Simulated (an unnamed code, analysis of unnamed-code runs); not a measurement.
# Moving an added electron between Mn sites in NaMnF4 (P2_1/c)

Question: does an added electron stay on the Mn atom where it is started in NaMnF4 (P2_1/c), and if so, how high is the barrier for a hop to another Mn site nearby? Model: a cell of 48 host atoms.

Method: plane-wave PAW DFT, PBEsol+U; relaxation of all atoms of a supercell at fixed charge in a uniform background; PAW set soft_1, in the unnamed code.

Most raw output is cut from this account.

### 1. Set-up

The cell holds 48 atoms: 8 Na, 8 Mn and 32 F. Its edges and angles: a = 10.622 Å, b = 8.383 Å, c = 10.622 Å, α = 106.0°, β = 124.9°, γ = 105.4°. It derives from NaMnF4 (space group P2_1/c). Nearest the centre at fractional (0.250, 0.250, 0.000): F41 at 1.78 Å, F33 at 1.78 Å, F37 at 2.29 Å, F45 at 2.29 Å, F29 at 2.38 Å, F21 at 2.38 Å, Mn9 at 2.46 Å, Mn11 at 2.46 Å.

Hubbard terms: Mn d 4.5 eV. They were chosen, not fitted, to curb self-interaction in the shells named, the trial site's among them. The two sites are Mn11 and Mn9. The cell's shortest repeat is 8.4 Å. The host's moments were started antiferromagnetic in the unit cell, high spin; both sites carry the same spin direction.

### 2. The cell without the carrier

The neutral cell is relaxed first, from small random displacements, so that bond lengths and moments with the carrier can be set beside those of a relaxed cell without it.

File neutral.relax/input.yaml:

```yaml
crystal:
  lattice:
    - [-7.65226429, 4.91333815, 5.48807623]
    - [3.92236856, -4.91333873, 5.54576813]
    - [7.65226411, 4.91333852, -5.48807681]
  atoms:
    - { symbol: Na, position: [0.25, 0.25, 0.5] }
    - { symbol: Na, position: [0.25, 0.75, 0.0] }
    - { symbol: Na, position: [0.75, 0.25, 0.0] }
    - { symbol: Na, position: [0.75, 0.75, 0.5] }
    - { symbol: Na, position: [0.25, 0.0, 0.75] }
    - { symbol: Na, position: [0.25, 0.5, 0.25] }
    - { symbol: Na, position: [0.75, 0.0, 0.25] }
    - { symbol: Na, position: [0.75, 0.5, 0.75] }
[... 36 atom lines left out ...]
    - { symbol: F, position: [0.212271, 0.016451, 0.069446] }
    - { symbol: F, position: [0.212271, 0.516451, 0.569446] }
    - { symbol: F, position: [0.712271, 0.016451, 0.569446] }
    - { symbol: F, position: [0.712271, 0.516451, 0.069446] }
basis:
  ecutwfc: 420
  xc_grid: 2
hamiltonian:
  xc: pbesol
  hubbard:
    sites: [{ species: Mn, l: d, u_eff: 4.5 }]
    projectors: ortho-atomic
  pseudopotentials: { kind: paw, paw: { folder: soft_1 }, xc_functional: pbe }
kpoints:
  mp_grid: { grid: [1, 1, 1] }
magnetization:
  spin_polarized: true
  initial_magnetization: 0
  spin_locking: { lock_magnetization: hard }
scf:
  occupations: { method: fermi_dirac, width: 0.01 }
  max_iter: 120
  lower_state_search: "off"
output:
  forces: true
relax:
  f_tol: 0.02
  max_steps: 70
  random_displacement: { amplitude: 0.04, seed: 2532 }
checkpoint:
  write: "../neutral.relax.run"
  compress: false
  write_wavefunctions: true
  write_every: 100000
```

Command:

```
> dft run input.yaml --threads 4 --pin off --max-ram 9420MiB --backend cpu --events-out ev --progress --plain --runs-dir out
```

Run time: 42 s. Hardware: 4 threads of Arm Neoverse V1, shared host; peak memory 1.3 GiB; 2.7 min of CPU time.

The largest displacement from an ideal site is 0.010 Å.

### 3. The electron on the first site

The nearest neighbour or neighbours of the site start displaced and the site's starting moment is changed by the carrier's spin, since a carrier doesn't trap itself in the undistorted lattice.

File A.relax/input.yaml:

```yaml
crystal:
  lattice:
    - [-7.65226429, 4.91333815, 5.48807623]
    - [3.92236856, -4.91333873, 5.54576813]
    - [7.65226411, 4.91333852, -5.48807681]
  atoms:
    - { symbol: Na, position: [0.250046, 0.250679, 0.499974] }
    - { symbol: Na, position: [0.249994, 0.750726, -6.1e-05] }
    - { symbol: Na, position: [0.750148, 0.250681, -3.0e-05] }
    - { symbol: Na, position: [0.750185, 0.750745, 0.500046] }
    - { symbol: Na, position: [0.250149, 0.000726, 0.750008] }
    - { symbol: Na, position: [0.250094, 0.500736, 0.249973] }
    - { symbol: Na, position: [0.75, 0.000674, 0.249822] }
    - { symbol: Na, position: [0.750062, 0.50069, 0.749979] }
[... 36 atom lines left out ...]
    - { symbol: F, position: [0.196569, 0.004399, 0.058927] }
    - { symbol: F, position: [0.212181, 0.516844, 0.568546] }
    - { symbol: F, position: [0.712204, 0.016821, 0.568522] }
    - { symbol: F, position: [0.712242, 0.516827, 0.068688] }
total_charge: -1
basis:
  ecutwfc: 420
  xc_grid: 2
hamiltonian:
  xc: pbesol
  hubbard:
    sites: [{ species: Mn, l: d, u_eff: 4.5 }]
    projectors: ortho-atomic
  pseudopotentials: { kind: paw, paw: { folder: soft_1 }, xc_functional: pbe }
kpoints:
  mp_grid: { grid: [1, 1, 1] }
magnetization:
  spin_polarized: true
  initial_magnetization: 1
  spin_locking: { lock_magnetization: hard }
scf:
  occupations: { method: fermi_dirac, width: 0.01 }
  max_iter: 120
  lower_state_search: "off"
output:
  forces: true
relax:
  f_tol: 0.015
  max_steps: 70
  escape_saddle: false
checkpoint:
  write: "../A.relax.run"
  compress: false
  write_wavefunctions: true
  write_every: 100000
```

Run time: 86 s. Hardware: 4 threads; peak memory 1.3 GiB.

The steps of the relaxation:

| step | energy less that of the first step (eV) | largest force component (eV/Å) |
| --- | --- | --- |
| 1 | 0.0000 | 0.8058 |
| 2 | -0.1388 | 0.4329 |
| 3 | -0.2523 | 0.2277 |
| 4 | -0.2796 | 0.0653 |
| 5 | -0.2828 | 0.0192 |
| 6 | -0.2846 | 0.0104 |
| 7 | -0.2854 | 0.0109 |
| 8 | -0.2865 | 0.0120 |
| 9 | -0.2870 | 0.0093 |

The atoms that moved most (Å):

| atom | dx | dy | dz | length |
| --- | --- | --- | --- | --- |
| F33 | -0.117 | 0.027 | 0.116 | 0.167 |
| F43 | 0.116 | -0.027 | -0.116 | 0.166 |
| F48 | -0.094 | -0.075 | 0.095 | 0.153 |
| F38 | 0.094 | 0.075 | -0.094 | 0.152 |
| F25 | -0.028 | -0.110 | 0.051 | 0.124 |
| F19 | 0.028 | 0.110 | -0.051 | 0.124 |
| Na3 | 0.086 | -0.001 | -0.053 | 0.101 |
| Na1 | -0.086 | 0.000 | 0.053 | 0.101 |

The moves above count from the input, in which the site's nearest neighbours were already displaced; the distances below compare with the cell without the carrier.

Distances from Mn11 without and with the electron:

| atom | without (Å) | with (Å) |
| --- | --- | --- |
| F29 | 1.83 | 2.01 |
| F23 | 1.83 | 2.01 |
| F33 | 1.88 | 2.10 |
| F43 | 1.88 | 2.10 |
| F39 | 2.21 | 2.27 |
| F45 | 2.21 | 2.27 |

The largest changes of the moments are 0.85 μB on Mn11, 0.03 μB on F29 and 0.03 μB on F23. The largest part sits on the chosen site.

### 4. The electron on the second site

The same start is made on the second site, to get the end of the hop.

File B.relax/input.yaml:

```yaml
crystal:
  lattice:
    - [-7.65226429, 4.91333815, 5.48807623]
    - [3.92236856, -4.91333873, 5.54576813]
    - [7.65226411, 4.91333852, -5.48807681]
  atoms:
    - { symbol: Na, position: [0.250046, 0.250679, 0.499974] }
    - { symbol: Na, position: [0.249994, 0.750726, -6.1e-05] }
[... 18 atom lines left out ...]
    - { symbol: F, position: [0.021117, 0.027396, 0.671843] }
[... 7 atom lines left out ...]
    - { symbol: F, position: [0.480505, 0.460445, 0.323344] }
[... 3 atom lines left out ...]
    - { symbol: F, position: [0.4475, 0.266912, 0.053989] }
[... 3 atom lines left out ...]
    - { symbol: F, position: [0.303587, 0.497167, 0.941106] }
[... 3 atom lines left out ...]
    - { symbol: F, position: [0.055676, 0.233095, 0.958272] }
[... 3 atom lines left out ...]
    - { symbol: F, position: [0.212207, 0.016945, 0.068657] }
[... 2 atom lines left out ...]
    - { symbol: F, position: [0.712242, 0.516827, 0.068688] }
total_charge: -1
basis:
  ecutwfc: 420
  xc_grid: 2
hamiltonian:
  xc: pbesol
  hubbard:
    sites: [{ species: Mn, l: d, u_eff: 4.5 }]
    projectors: ortho-atomic
  pseudopotentials: { kind: paw, paw: { folder: soft_1 }, xc_functional: pbe }
kpoints:
  mp_grid: { grid: [1, 1, 1] }
magnetization:
  spin_polarized: true
  initial_magnetization: 1
  spin_locking: { lock_magnetization: hard }
scf:
  occupations: { method: fermi_dirac, width: 0.01 }
  max_iter: 120
  lower_state_search: "off"
output:
  forces: true
relax:
  f_tol: 0.015
  max_steps: 70
  escape_saddle: false
checkpoint:
  write: "../B.relax.run"
  compress: false
  write_wavefunctions: true
  write_every: 100000
```

Wall time 88 s (4 threads); peak memory 1.3 GiB; 5.7 min of CPU time.

Distances from Mn9 without and with the electron:

| atom | without (Å) | with (Å) |
| --- | --- | --- |
| F31 | 1.83 | 2.01 |
| F21 | 1.83 | 2.01 |
| F41 | 1.88 | 2.10 |
| F35 | 1.88 | 2.10 |
| F47 | 2.21 | 2.27 |
| F37 | 2.21 | 2.27 |

The largest changes of the moments are 0.85 μB on Mn9, 0.03 μB on F21 and 0.03 μB on F31. The largest part sits on the chosen site.

### 5. Points on the line between the two structures

All atoms move on the straight line between the two relaxed structures, 3.93 amu^1/2 Å long in mass-weighted terms. Each point starts from the state of the point before, once from either end, so that both localised states can be followed; the midpoint is also started with the carrier shared.

File A.x0500/input.yaml:

```yaml
crystal:
  lattice:
    - [-7.65226429, 4.91333815, 5.48807623]
    - [3.92236856, -4.91333873, 5.54576813]
    - [7.65226411, 4.91333852, -5.48807681]
  atoms:
    - { symbol: Na, position: [0.250079, 0.250708, 0.499975] }
    - { symbol: Na, position: [0.250083, 0.750713, -2.3e-05] }
[... 18 atom lines left out ...]
    - { symbol: F, position: [0.019015, 0.02908, 0.674267] }
[... 7 atom lines left out ...]
    - { symbol: F, position: [0.481095, 0.472312, 0.325645] }
[... 3 atom lines left out ...]
    - { symbol: F, position: [0.45413, 0.269692, 0.046574] }
[... 3 atom lines left out ...]
    - { symbol: F, position: [0.291313, 0.4873, 0.935866] }
[... 3 atom lines left out ...]
    - { symbol: F, position: [0.04602, 0.231709, 0.953367] }
[... 3 atom lines left out ...]
    - { symbol: F, position: [0.208819, 0.014097, 0.06407] }
[... 2 atom lines left out ...]
    - { symbol: F, position: [0.712608, 0.518066, 0.060575] }
total_charge: -1
basis:
  ecutwfc: 420
  xc_grid: 2
hamiltonian:
  xc: pbesol
  hubbard:
    sites: [{ species: Mn, l: d, u_eff: 4.5 }]
    projectors: ortho-atomic
  pseudopotentials: { kind: paw, paw: { folder: soft_1 }, xc_functional: pbe }
kpoints:
  mp_grid: { grid: [1, 1, 1] }
magnetization:
  spin_polarized: true
  initial_magnetization: 1
  spin_locking: { lock_magnetization: hard }
scf:
  occupations: { method: fermi_dirac, width: 0.01 }
  max_iter: 120
  lower_state_search: "off"
output:
  forces: true
  eigenvalues: true
  eigenstates: { localisation: true }
  write_density: true
  write_potential: true
  volumetric_format: npy
checkpoint:
  read: "../A.x0375.run"
  write: "../A.x0500.run"
  compress: false
  write_wavefunctions: true
  write_every: 100000
```

Wall time 18 s (4 threads); peak memory 1.3 GiB.

From eigenstates.tsv, first k-point; energies on the run's zero. The participation number counts the atoms that a state is spread over, of 48; bands count from 0.

| spin | band | energy (eV) | occupation | participation | largest share on | share |
| --- | --- | --- | --- | --- | --- | --- |
| down | 202 | 1.272 | 1.00 | 15.6 | F21 | 0.11 |
| down | 203 | 1.330 | 1.00 | 19.0 | F18 | 0.07 |
| down | 204 | 1.921 | 1.00 | 18.6 | Mn13 | 0.09 |
| down | 205 | 1.979 | 1.00 | 17.3 | Mn13 | 0.10 |
| down | 206 | 2.032 | 1.00 | 16.2 | Mn13 | 0.10 |
| down | 207 | 2.132 | 1.00 | 16.3 | Mn13 | 0.10 |
| down | 208 | 4.754 | 0.00 | 9.3 | Mn13 | 0.16 |
| down | 209 | 4.793 | 0.00 | 9.6 | Mn13 | 0.16 |
| down | 210 | 4.804 | 0.00 | 9.3 | Mn15 | 0.16 |
| down | 211 | 4.815 | 0.00 | 9.7 | Mn15 | 0.15 |
| down | 212 | 6.879 | 0.00 | 2.7 | Mn12 | 0.43 |
| up | 204 | 1.828 | 1.00 | 7.2 | F21 | 0.16 |
| up | 205 | 1.836 | 1.00 | 7.3 | F23 | 0.16 |
| up | 206 | 2.187 | 1.00 | 6.9 | Mn9 | 0.25 |
| up | 207 | 2.230 | 1.00 | 8.0 | Mn11 | 0.23 |
| up | 208 | 4.230 | 0.68 | 5.4 | Mn9 | 0.29 |
| up | 209 | 4.244 | 0.32 | 5.4 | Mn9 | 0.29 |
| up | 210 | 4.712 | 0.00 | 4.9 | Mn12 | 0.31 |
| up | 211 | 4.722 | 0.00 | 4.8 | Mn10 | 0.32 |
| up | 212 | 6.976 | 0.00 | 5.4 | Mn15 | 0.22 |
| up | 213 | 6.995 | 0.00 | 5.4 | Mn13 | 0.22 |
| up | 214 | 7.009 | 0.00 | 5.4 | Mn15 | 0.21 |

Spin density in the ac plane at fractional y = 0.250, through the centre, with atoms of Na and Mn and F within 0.45 Å of it.

Values in e/Å³, 13 rows by 16 columns, each cell a mean:
```
0.0 0.0 0.0 0.0 0.0 0.0 0.0 0.0 0.0 0.0 0.0 0.0 0.0 0.0 0.0 0.0
0.0 0.1 0.0 0.0 0.0 0.0 0.0 0.0 0.0 0.0 0.0 0.0 0.0 0.0 0.0 0.0
2.8 0.7 0.0 0.0 0.0 0.0 0.0 0.0 0.0 0.0 0.0 0.0 0.0 0.0 0.0 0.8
3.0 0.2 0.0 0.0 0.0 0.0 0.0 0.0 0.0 0.0 0.0 0.0 0.0 0.0 0.3 3.1
0.1 0.0 0.0 0.0 0.0 0.0 0.0 0.0 0.0 0.0 0.0 0.0 0.0 0.0 0.2 0.3
0.0 0.0 0.0 0.0 0.0 0.0 0.0 0.0 0.0 0.0 0.0 0.0 0.0 0.0 0.0 0.0
0.0 0.0 0.0 0.0 0.0 0.0 0.0 0.0 0.0 0.0 0.0 0.0 0.0 0.0 0.0 0.0
0.0 0.0 0.0 0.0 0.0 0.0 0.0 0.0 0.0 0.0 0.0 0.0 0.0 0.0 0.0 0.0
0.0 0.0 0.0 0.0 0.0 0.0 0.0 0.1 0.6 0.4 0.0 0.0 0.0 0.0 0.0 0.0
0.0 0.0 0.0 0.0 0.0 0.0 0.1 2.5 4.6 0.6 0.0 0.0 0.0 0.0 0.0 0.0
0.0 0.0 0.0 0.0 0.0 0.0 0.3 1.5 0.7 0.0 0.0 0.0 0.0 0.0 0.0 0.0
0.0 0.0 0.0 0.0 0.0 0.0 0.0 0.0 0.0 0.0 0.0 0.0 0.0 0.0 0.0 0.0
0.0 0.0 0.0 0.0 0.0 0.0 0.0 0.0 0.0 0.0 0.0 0.0 0.0 0.0 0.0 0.0
```
Columns run along a (10.6 Å), rows up along c (10.6 Å). Atoms in or near the plane, at fractional coordinates: Na at (0.25, 0.50), Na at (0.75, 0.00), Mn at (0.00, 0.75), Mn at (0.50, 0.25), F at (0.14, 0.23), F at (0.64, 0.73), F at (0.36, 0.77), F at (0.86, 0.27), F at (0.45, 0.05), F at (0.95, 0.55), F at (0.05, 0.95), F at (0.55, 0.45).

Valence density in the ac plane at fractional y = 0.250, through the centre, with atoms of Na and Mn and F within 0.45 Å of it. It is the smooth field of the valence electrons, not physical close to the nuclei.

Values in e/Å³, 13 rows by 16 columns, each cell a mean:
```
 6  5  0  0  0  0  1  0  0  0  0  6  4  0  0  0
 1  1  0  0  0  0  0  0  0  0  0  0  0  0  0  0
 9  2  0  0  0  2  2  0  0  0  3  2  0  0  0  2
10  1  0  0  1  5  1  0  0  1  4  1  0  0  1 10
 1  0  0  0  0  0  0  0  0  0  0  0  0  0  0  1
 1  0  0  0  3  1  0  0  0  0  0  0  0  0  2  6
 0  0  0  8 11  0  0  0  3  6  1  0  0  0  3  3
 0  0  0  1  0  0  0  1  4  2  0  0  0  0  0  0
 0  0  0  1  0  0  0  0  2  1  0  0  0  0  1  0
 0  1  5  2  0  0  0  8 15  2  0  0  1  5  2  0
 0  1  2  0  0  0  1  5  2  0  0  0  1  2  0  0
 0  0  0  0  0  0  0  2  1  0  0  0  0  0  0  0
 1  2  1  0  0  0  4  7  1  0  0  4 10  1  0  0
```
Columns run along a (10.6 Å), rows up along c (10.6 Å). Atoms in or near the plane, at fractional coordinates: Na at (0.25, 0.50), Na at (0.75, 0.00), Mn at (0.00, 0.75), Mn at (0.50, 0.25), F at (0.14, 0.23), F at (0.64, 0.73), F at (0.36, 0.77), F at (0.86, 0.27), F at (0.45, 0.05), F at (0.95, 0.55), F at (0.05, 0.95), F at (0.55, 0.45).

Electrostatic potential energy in the ac plane at fractional y = 0.250, through the centre, with atoms of Na and Mn and F within 0.45 Å of it. With pseudopotentials it is smooth inside the atoms' cores, unlike the true potential.

Ten even steps from '_' (-57 eV) to '@' (10 eV), each cell a mean:
```
++::::++@@@@@@@@@@@@@@##**##@@@@@@@@@@@@**____--%%@@@@@@@@@@
==--++%%@@@@@@@@@@@@@@@@@@@@@@@@@@@@@@%%##++**%%@@@@@@@@@@%%
####%%@@@@@@@@@@@@@@@@@@@@@@@@@@@@@@@@@@@@@@@@@@@@@@@@@@@@%%
##****##@@@@@@@@@@@@@@@@@@@@@@@@@@@@@@@@@@@@@@@@@@@@@@@@@@%%
..__--##@@@@@@@@@@@@##**##@@@@@@@@@@@@##++++%%@@@@@@@@@@%%==
____==%%@@@@@@@@@@++--==##@@@@@@@@@@##----++@@@@@@@@@@%%--__
__--##@@@@@@@@@@##==--**@@@@@@@@@@@@++==++%%@@@@@@@@%%++..__
++%%@@@@@@@@@@@@%%##%%@@@@@@@@@@@@@@%%%%@@@@@@@@@@@@%%++::::
%%@@@@@@@@@@@@@@@@@@@@@@@@@@@@@@@@@@@@@@@@@@@@@@@@@@%%%%####
**@@@@@@@@@@@@@@%%%%%%@@@@@@@@@@@@@@@@@@@@@@@@@@@@@@@@%%**++
**@@@@@@@@@@%%++::--%%@@@@@@@@@@@@@@%%@@@@@@@@@@@@@@@@++::--
@@@@@@@@@@%%--____--%%@@@@@@@@@@**==++%%@@@@@@@@@@@@##--::++
@@@@@@@@@@**____--%%@@@@@@@@@@++::::++@@@@@@@@@@@@@@##**##@@
@@@@@@@@%%##++**%%@@@@@@@@@@%%==--++%%@@@@@@@@@@@@@@@@@@@@@@
@@@@@@@@@@@@@@@@@@@@@@@@@@@@%%####%%@@@@@@@@@@@@@@@@@@@@@@@@
@@@@@@@@@@@@@@@@@@@@@@@@@@@@%%##****##@@@@@@@@@@@@@@@@@@@@@@
@@@@@@@@##++++%%@@@@@@@@@@%%==..__--##@@@@@@@@@@@@##**##@@@@
@@@@@@##----++@@@@@@@@@@%%--______==%%@@@@@@@@@@++--==##@@@@
@@@@@@++==++%%@@@@@@@@%%++..____--##@@@@@@@@@@##==--**@@@@@@
@@@@@@%%%%@@@@@@@@@@@@%%++::::++%%@@@@@@@@@@@@%%##%%@@@@@@@@
@@@@@@@@@@@@@@@@@@@@@@%%%%####%%@@@@@@@@@@@@@@@@@@@@@@@@@@@@
@@@@@@@@@@@@@@@@@@@@@@@@%%**++**@@@@@@@@@@@@@@%%%%%%@@@@@@@@
@@@@@@%%@@@@@@@@@@@@@@@@++::--**@@@@@@@@@@%%++::--%%@@@@@@@@
@@**==++%%@@@@@@@@@@@@##--::++@@@@@@@@@@%%--____--%%@@@@@@@@
```
Columns run along a (10.6 Å; values clipped at the 3rd and 97th percentile), rows up along c (10.6 Å). Atoms in or near the plane, at fractional coordinates: Na at (0.25, 0.50), Na at (0.75, 0.00), Mn at (0.00, 0.75), Mn at (0.50, 0.25), F at (0.14, 0.23), F at (0.64, 0.73), F at (0.36, 0.77), F at (0.86, 0.27), F at (0.45, 0.05), F at (0.95, 0.55), F at (0.05, 0.95), F at (0.55, 0.45).

Free energies from the first end:

| started from | fraction | energy (eV) | moment change on Mn11 (μB) | on Mn9 (μB) |
| --- | --- | --- | --- | --- |
| first site | 0 | 0.000 | 0.84 | 0.00 |
| first site | 0.125 | 0.040 | 0.80 | 0.07 |
| first site | 0.25 | 0.092 | 0.70 | 0.22 |
| first site | 0.375 | 0.123 | 0.59 | 0.36 |
| first site | 0.5 | 0.133 | 0.48 | 0.48 |
| first site | 0.625 | 0.123 | 0.36 | 0.59 |
| second site | 0.875 | 0.040 | 0.07 | 0.80 |
| second site | 0.75 | 0.092 | 0.22 | 0.70 |
| second site | 0.625 | 0.123 | 0.36 | 0.59 |
| second site | 0.5 | 0.133 | 0.48 | 0.48 |
| second site | 0.375 | 0.123 | 0.59 | 0.36 |
| shared | 0.5 | 0.133 | 0.48 | 0.48 |
| second site | 1 | 0.000 | 0.00 | 0.84 |

### 6. Summary of results

```
distance of the two sites without the carrier : 4.91 Å
```

In words: The highest point of the line lies 0.13 eV above the first end, but there the electron is shared along a chain of sites and their images, so this is no barrier of a single pair, which may be higher, and the image-charge term need not cancel. The second site lies about half a repeat away: the first meets it and its image at 4.91 and 4.91 Å, so the cell models a chain, and nothing is concluded on the coupling of a single pair. A shorter hop, 3.81 Å to Mn15 (opposite spin), was not computed. No run compares the localised electron with one spread in the band, so its binding is unknown. The magnetic order was assumed and need not be the ground state. The total moment is locked, so a carrier of the other spin direction was not tried. The program's search for lower electronic states was switched off in all runs, so that each state is followed; none is shown to be the lowest at its structure. No image-charge correction is applied; it nearly cancels along the line while the charge stays localised. What this leaves open: sampling at the zone centre alone can move energies of charged and open-shell states by tenths of an eV or more in cells of this size; the images are only 8.4 Å apart; gap and trapping depend on the U chosen (Mn d 4.5 eV).

[Logs are printed without paths, hosts, clocks, repeated set-up lines and the standing remarks that a program may print on its own settings, such as how far it seeks lower states.]

[Hosts, paths, dates, database ids (printed as entryN), source tags and the programs' standing remarks are cut or masked in the printed files.]
